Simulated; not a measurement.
# NaP (P2_12_12_1): the host for defect calculations

Aim: the runs on the perfect crystal NaP (P2_12_12_1) that a defect calculation needs first.

Method: plane-wave PAW DFT, PBEsol; relaxation of the host's cell and atoms, in the first sound run; inputs show where later runs differ.

**1. Starting point**

It takes space group P2_12_12_1 (No. 19, orthorhombic). Conventional cell: a = 5.582 Å, b = 6.001 Å, c = 10.054 Å, α = 90.00°, β = 90.00°, γ = 90.00°. Nearest to Na lie 6 P at 2.85 to 3.47 Å and 2 Na at 3.27 to 3.30 Å. Na has 6 P at 2.91 to 3.06 Å nearest. Nearest to P lie 2 P at 2.21 to 2.25 Å and 6 Na at 2.85 to 3.03 Å. Nearest to P lie 2 P at 2.21 to 2.25 Å and 6 Na at 2.96 to 3.47 Å. Farther neighbours are not listed.

**2. Host cell relaxation**

Cell and atoms are relaxed together, until forces and stress fall under their thresholds.

The input, cell/input.yaml:

```yaml
crystal:
  lattice:
    - [5.5824619, 0.0, 0.0]
    - [0.0, 6.0007586, 0.0]
    - [0.0, 0.0, 10.0537157]
  atoms:
    - { symbol: Na, position: [0.84574138, 0.336284, 0.7157618] }
    - { symbol: Na, position: [0.34574138, 0.163716, 0.2842382] }
    - { symbol: Na, position: [0.15425862, 0.836284, 0.7842382] }
    - { symbol: Na, position: [0.65425862, 0.663716, 0.2157618] }
    - { symbol: Na, position: [0.1166657, 0.61321871, 0.41764315] }
    - { symbol: Na, position: [0.6166657, 0.88678129, 0.58235685] }
    - { symbol: Na, position: [0.8833343, 0.11321871, 0.08235685] }
    - { symbol: Na, position: [0.3833343, 0.38678129, 0.91764315] }
    - { symbol: P, position: [0.61339102, 0.44318543, 0.46598322] }
    - { symbol: P, position: [0.11339102, 0.05681457, 0.53401678] }
    - { symbol: P, position: [0.38660898, 0.94318543, 0.03401678] }
    - { symbol: P, position: [0.88660898, 0.55681457, 0.96598322] }
    - { symbol: P, position: [0.34688937, 0.32063115, 0.61658965] }
    - { symbol: P, position: [0.84688937, 0.17936885, 0.38341035] }
    - { symbol: P, position: [0.65311063, 0.82063115, 0.88341035] }
    - { symbol: P, position: [0.15311063, 0.67936885, 0.11658965] }
basis:
  ecutwfc: 420
  xc_grid: 2
hamiltonian:
  xc: pbesol
kpoints:
  mp_grid: { grid: [5, 5, 3] }
scf:
  occupations: { method: fixed }
  max_iter: 100
relax:
  f_tol: 0.005
  max_steps: 60
  cell: {}
output:
  forces: true
  stress: true
checkpoint:
  write: "../cell.run"
  compress: false
  write_wavefunctions: false
  write_every: 100000
```

Command:

```sh
dft run input.yaml --threads 8 --pin off --max-ram 14131MiB --backend cpu --events-out ev --progress --plain --runs-dir out
```

Numbers of over 12 decimals in the logs are rounded to 6 here.

The log of the run:

```text
[... repeated set-up lines and file paths are left out, and long positions are rounded to six places ...]
Engine: dft, aarch64-unknown-linux-gnu
Pseudopotentials: kind: paw
Pseudopotential: Na, paw, valence charge 9, recommended cutoff 420 eV (normal), Na.paw
Pseudopotential: P, paw, valence charge 5, recommended cutoff 420 eV (normal), P.paw
Functional definition: PBEsol
  exchange = pbesol_x
  correlation = pbesol_c
Crystal: 16 atoms, lattice volume = 336.789 Å³
Basis set: ecut = 420 eV, 6579 PW (Γ), exchange–correlation on 80×90×144 points (8 copies of the dense FFT grid, shifted against one another)
Bands: 72, of which v1, the nominal top of the filled ones, is band 56 counted from 1 (55 counted from 0)
Symmetry: 4 space group operations
Space group: P212121 (ITA 19), of the structure as read, at distance tolerance 7.0e-5 Å
k-points: 18 of 75 (time reversal used)
Non-local potential: Na, projectors of the file, l = 0: 3, l = 1: 2, l = 2: 1
Non-local potential: P, projectors of the file, l = 0: 2, l = 1: 2, l = 2: 2
PAW form: soft (Blöchl's): semilocal exchange-correlation on the pseudo side does not see the compensation charge
PAW frozen core: Na, regenerated for the run's functional, and the local potential with it (the file was generated under x = pbe(κ = 0.804, μ = 0.219515), c = pbe(β = 0.066725))
PAW frozen core: P, regenerated for the run's functional, and the local potential with it (the file was generated under x = pbe(κ = 0.804, μ = 0.219515), c = pbe(β = 0.066725))
PAW one-centre angular grid: Na, 110 points (default); XC on 64 Gauss nodes
PAW one-centre angular grid: P, 110 points (default); XC on 64 Gauss nodes
Initial density: superposition of atomic densities (neutral atoms: chi_scale 0, normalization atom), corrected by the library's trained network
Initial wavefunctions: pseudopotential atomic-orbital guess
Functional: x = pbesol(κ = 0.804, μ = 0.123457), c = pbesol(β = 0.046)
SCF iter   1: F=—  HF=-17733.490759 eV  |F-HF|=—  |Δ(HF+E_count)|=         —  Δρ=3.17e-3  dr2=4.57e-2  ethr=1.77e-3  ⟨swp⟩=6.1  Hψ=4445  notcnv=0  defer=248
preconditioner: auto → Resta (q_TF=auto, 2.271 Å⁻¹)  ε∞=3.8  [insulator: Δε(μ)=0.854 eV  Ē_g=8.401 eV  n_scr=62 (ndim 8)  ℏωp=14.0 eV  f_vac=0.001  ε∞_Penn≈3.8]
SCF iter   2: F=—  HF=-17733.474488 eV  |F-HF|=—  |Δ(HF+E_count)|=   1.63e-2  Δρ=1.31e-3  dr2=8.48e-3  ethr=4.08e-5  ⟨swp⟩=3.9  Hψ=2756  notcnv=0  defer=252
SCF iter   3: F=—  HF=-17733.473150 eV  |F-HF|=—  |Δ(HF+E_count)|=   1.34e-3  Δρ=2.88e-4  dr2=3.57e-4  ethr=7.57e-6  ⟨swp⟩=2.8  Hψ=1522  notcnv=0  defer=162
automatic band count: iteration 3 solves 67 bands in place of 72: the levels show a gap, and the empty bands left out lie too high to hold charge; the band table lists the bands solved (type scf.n_extra_bands for more)
SCF iter   4: F=—  HF=-17733.473234 eV  |F-HF|=—  |Δ(HF+E_count)|=   8.44e-5  Δρ=7.06e-5  dr2=1.98e-5  ethr=3.19e-7  ⟨swp⟩=2.0  Hψ=1557  notcnv=0  defer=162
SCF iter   5: F=—  HF=-17733.473215 eV  |F-HF|=—  |Δ(HF+E_count)|=   1.92e-5  Δρ=1.39e-5  dr2=5.65e-7  ethr=1.77e-8  ⟨swp⟩=2.0  Hψ=1509  notcnv=0  defer=159
SCF iter   6: F=-17733.473215 eV  HF=-17733.473215 eV  |F-HF|=6.85e-9  |Δ(HF+E_count)|=   2.75e-7  Δρ=3.45e-6  dr2=3.68e-8  ethr=8.93e-11  ⟨swp⟩=7.1  Hψ=4640  notcnv=0
SCF 1 converged in 6 iterations: F = -17733.473215 eV  dr2 = 3.68e-8
  greatest PAW one-centre occupation: 0.999 electrons in one spin orbital (limit 2), on the Na atom at site 3 (counted from 0), in its partial waves of l = 0
relax step   1: F+E_penalty+E_count = -17733.47321505 eV  Δ(F+E_penalty+E_count) = +0.000e0 eV  max|allowed force component| = 7.123e-2 eV/Å  Δτ_max = 0.0000 Å  P = +0.255 GPa  Ω = 336.789 Å³  (6 SCF iters, dr2 threshold 1.00e-7 eV, accepted)
[... the SCF cycles and remarks between the steps are left out from here to the last step ...]
relax step   2: F+E_penalty+E_count = -17733.47567174 eV  Δ(F+E_penalty+E_count) = -2.457e-3 eV  max|allowed force component| = 3.064e-2 eV/Å  Δτ_max = 0.0067 Å  P = +0.093 GPa  Ω = 337.432 Å³  energy of the carried Pulay correction = -6.088e-5 eV  (4 SCF iters, dr2 threshold 3.17e-7 eV, accepted)
relax step   3: F+E_penalty+E_count = -17733.47638585 eV  Δ(F+E_penalty+E_count) = -7.141e-4 eV  max|allowed force component| = 9.673e-3 eV/Å  Δτ_max = 0.0097 Å  P = -0.013 GPa  Ω = 337.814 Å³  energy of the carried Pulay correction = -9.703e-5 eV  (6 SCF iters, dr2 threshold 5.98e-8 eV, accepted)
relax step   4: F+E_penalty+E_count = -17733.47650302 eV  Δ(F+E_penalty+E_count) = -1.172e-4 eV  max|allowed force component| = 9.072e-3 eV/Å  Δτ_max = 0.0058 Å  P = -0.022 GPa  Ω = 337.788 Å³  energy of the carried Pulay correction = -9.459e-5 eV  (6 SCF iters, dr2 threshold 5.85e-9 eV, accepted)
relax step   5: F+E_penalty+E_count = -17733.47659268 eV  Δ(F+E_penalty+E_count) = -8.966e-5 eV  max|allowed force component| = 2.611e-3 eV/Å  Δτ_max = 0.0072 Å  P = -0.008 GPa  Ω = 337.628 Å³  energy of the carried Pulay correction = -7.944e-5 eV  (6 SCF iters, dr2 threshold 5.14e-9 eV, accepted)
Initial wavefunctions: pseudopotential atomic-orbital guess (no wavefunctions were taken with the density)
iter 1 solved again at ethr=1.17e-7 eV; its pass at ethr=3.10e-3 eV (dr2=1.31e-4 eV) is discarded
SCF iter   1: F=—  HF=-17733.476493 eV  |F-HF|=—  |Δ(HF+E_count)|=         —  Δρ=1.11e-4  dr2=8.76e-7  ethr=1.17e-7  ⟨swp⟩=6.0  Hψ=8349  notcnv=0  defer=252
SCF iter   2: F=—  HF=-17733.476622 eV  |F-HF|=—  |Δ(HF+E_count)|=   1.29e-4  Δρ=5.62e-5  dr2=2.22e-7  ethr=7.82e-10  ⟨swp⟩=2.9  Hψ=2276  notcnv=0  defer=252
SCF iter   3: F=—  HF=-17733.476671 eV  |F-HF|=—  |Δ(HF+E_count)|=   4.87e-5  Δρ=1.10e-6  dr2=2.03e-9  ethr=1.98e-10  ⟨swp⟩=2.1  Hψ=1974  notcnv=0  defer=252
SCF iter   4: F=—  HF=-17733.476671 eV  |F-HF|=—  |Δ(HF+E_count)|=   1.26e-8  Δρ=2.67e-7  dr2=2.21e-10  ethr=1.00e-12  ⟨swp⟩=7.1  Hψ=5061  notcnv=0
SCF iter   5: F=-17733.476671 eV  HF=-17733.476671 eV  |F-HF|=0.00e0  |Δ(HF+E_count)|=  2.91e-10  Δρ=5.38e-8  dr2=1.47e-11  ethr=1.00e-12  ⟨swp⟩=4.3  Hψ=3721  notcnv=0
SCF 6 converged in 5 iterations: F = -17733.476671 eV  dr2 = 1.47e-11
relax step   6: F+E_penalty+E_count = -17733.47667099 eV  Δ(F+E_penalty+E_count) = -7.831e-5 eV  max|allowed force component| = 2.620e-3 eV/Å  Δτ_max = 0.0000 Å  P = -0.007 GPa  Ω = 337.628 Å³  stress off target by 1.03e-2 GPa  SCF on the basis re-selected at this cell (its energy is not comparable with the rows above)  (5 SCF iters)
basis re-selected at this cell: Δ(F+E_penalty+E_count) = -7.831e-5 eV, ΔP = +0.000 GPa vs the last step (what re-selecting the basis moved, of the pressure what is left beyond the Pulay correction that the steps carried, after the strain that the cell walked [...]
SCF converged after 5 iterations
Free energy (F): -17733.476671 eV
Harris-Foulkes:  -17733.476671 eV  (|F-HF|=0.00e0)
Internal energy: -17733.476671 eV  (E = F + TS)
E sigma→0 (E₀):  -17733.476671 eV
Fermi energy:    4.979505 eV
--- Per-component energies (eV) ---
  E_band       = -1663.183811
  E_kinetic    = 1531.265735
  E_local      = -11114.370704  (includes V_loc(G=0)·N_el)
  E_nonlocal   = 1199.768510
  E_hartree    = 3988.923275
  E_xc         = -797.367656
  E_vxc        = -885.664172  (∫ρ·V_xc dr)
  E_paw        = -6459.960591  (= ΣΔE_a)
  E_vpaw       = -372.029602  (= ΣTr[D̂ρ^β])
  E_aug_tail   = -0.000189  (compensation charges beyond the density's cutoff)
  E_ewald      = -6082.541368
  E_core_change = 0.806319  (= ΣΔE_core)
  E_smearing   = -0.000000  (= −TS)
  E_closure    = -0.000000  (closes the sum)
  Σ components = -17733.476671   (vs F -17733.476671, Δ=0.00e0)
--- Forces (eV/Å), atoms counted from 1 ---
  atom   1  Na    -0.00024410    -0.00042166    -0.00002577
  atom   2  Na    -0.00024410     0.00042166     0.00002577
  atom   3  Na     0.00024410    -0.00042166     0.00002577
  atom   4  Na     0.00024410     0.00042166    -0.00002577
  atom   5  Na     0.00013444    -0.00012896    -0.00011052
  atom   6  Na     0.00013444     0.00012896     0.00011052
  atom   7  Na    -0.00013444    -0.00012896     0.00011052
  atom   8  Na    -0.00013444     0.00012896    -0.00011052
  atom   9  P      0.00244943    -0.00110755    -0.00116157
  atom  10  P      0.00244943     0.00110755     0.00116157
  atom  11  P     -0.00244943    -0.00110755     0.00116157
  atom  12  P     -0.00244943     0.00110755    -0.00116157
  atom  13  P     -0.00159248     0.00017992    -0.00261965
  atom  14  P     -0.00159248    -0.00017992     0.00261965
  atom  15  P      0.00159248     0.00017992     0.00261965
  atom  16  P      0.00159248    -0.00017992    -0.00261965
  max |Σ_I F_I| component: 1.17e-16 eV/Å
--- Stress (GPa, compression-positive) ---
       -0.010312       0.000000       0.000000
        0.000000      -0.003553      -0.000000
        0.000000      -0.000000      -0.008141
  P = ⅓ Tr σ = -0.0073 GPa (-0.073 kbar)
--- Relaxed structure (5 steps of the walk, 5 accepted, 1 SCFs on fresh bases) ---
  F+E_penalty+E_count = -17733.47667099 eV   max|allowed force component| = 2.620e-3 eV/Å   (the final SCF, on the basis selected at the relaxed cell)
  cell:  # Å, volume = 337.6283 Å³
    - [5.604331, 5.5928211289764e-19, -1.3330281671411582e-18]
    - [6.011894051254851e-19, 5.989929, 0]
    - [-2.4007125265878276e-18, 0, 10.057578]
  atoms:
    - { symbol: Na, position: [0.844393, 0.332181, 0.717065] }
    - { symbol: Na, position: [0.344393, 0.167819, 0.282935] }
    - { symbol: Na, position: [0.155607, 0.832181, 0.782935] }
    - { symbol: Na, position: [0.655607, 0.667819, 0.217065] }
    - { symbol: Na, position: [0.115132, 0.614520, 0.418340] }
    - { symbol: Na, position: [0.615132, 0.885480, 0.581660] }
    - { symbol: Na, position: [0.884868, 0.114520, 0.081660] }
    - { symbol: Na, position: [0.384868, 0.385480, 0.918340] }
    - { symbol: P, position: [0.613070, 0.443284, 0.465925] }
    - { symbol: P, position: [0.113070, 0.056716, 0.534075] }
    - { symbol: P, position: [0.386930, 0.943284, 0.034075] }
    - { symbol: P, position: [0.886930, 0.556716, 0.965925] }
    - { symbol: P, position: [0.346890, 0.321748, 0.616962] }
    - { symbol: P, position: [0.846890, 0.178252, 0.383038] }
    - { symbol: P, position: [0.653110, 0.821748, 0.883038] }
    - { symbol: P, position: [0.153110, 0.678252, 0.116962] }
```

The job ended after 20 s (8 threads of Arm Neoverse V2, shared host; peak memory 1.2 GiB).

Step by step:

```tsv
step	energy less that of the first step (eV)	largest force component (eV/Å)	pressure (GPa)	volume (Å³)
1	0.0000	0.0712	0.25	336.79
2	-0.0025	0.0306	0.09	337.43
3	-0.0032	0.0097	-0.01	337.81
4	-0.0033	0.0091	-0.02	337.79
5	-0.0034	0.0026	-0.01	337.63
6*	-0.0035	0.0026	-0.01	337.63
```

Relaxation steps marked * repeat the geometry before them on a plane-wave basis chosen anew for their cell, so energy and pressure can jump there.

Forces are held to the 4 operations that the run works with; a distortion that breaks them can't arise in this run.

```tsv
conventional cell, symmetrised	before	after	change
a (Å)	5.582	5.604	+0.4 %
b (Å)	6.001	5.990	-0.2 %
c (Å)	10.054	10.058	+0.0 %
volume (Å³/atom)	21.05	21.10	+0.2 %
```

The atoms that moved most (Å, as changes of fractional coordinates times the final cell):

```tsv
atom	dx	dy	dz	length
Na3	0.008	-0.025	-0.013	0.029
Na4	0.008	0.025	0.013	0.029
Na2	-0.008	0.025	-0.013	0.029
Na1	-0.008	-0.025	0.013	0.029
Na5	-0.009	0.008	0.007	0.014
Na6	-0.009	-0.008	-0.007	0.014
Na7	0.009	0.008	-0.007	0.014
Na8	0.009	-0.008	0.007	0.014
```

This step gave:

- pressure: -0.007335 GPa

The relaxation ends with a largest force component of 0.0026 eV/Å and a pressure of -0.01 GPa.

[end of part 1 of 3]

[Logs are printed without paths, hosts, clocks, repeated set-up lines and the standing remarks that a program may print on its own settings, such as how far it seeks lower states.]

[Hosts, paths, dates, database ids (printed as entryN), source tags and the programs' standing remarks are cut or masked in the printed files.]

[Runs of the host that timed out are not shown.]

[For some hosts the program warned that the k-mesh of the response run may be too coarse for force constants and the static dielectric constant; such warnings are not always shown.]

[The program warned that the k-mesh of a response run behind this text may be too coarse: force constants, and the static dielectric constant and all else formed from them, are not shown converged.]
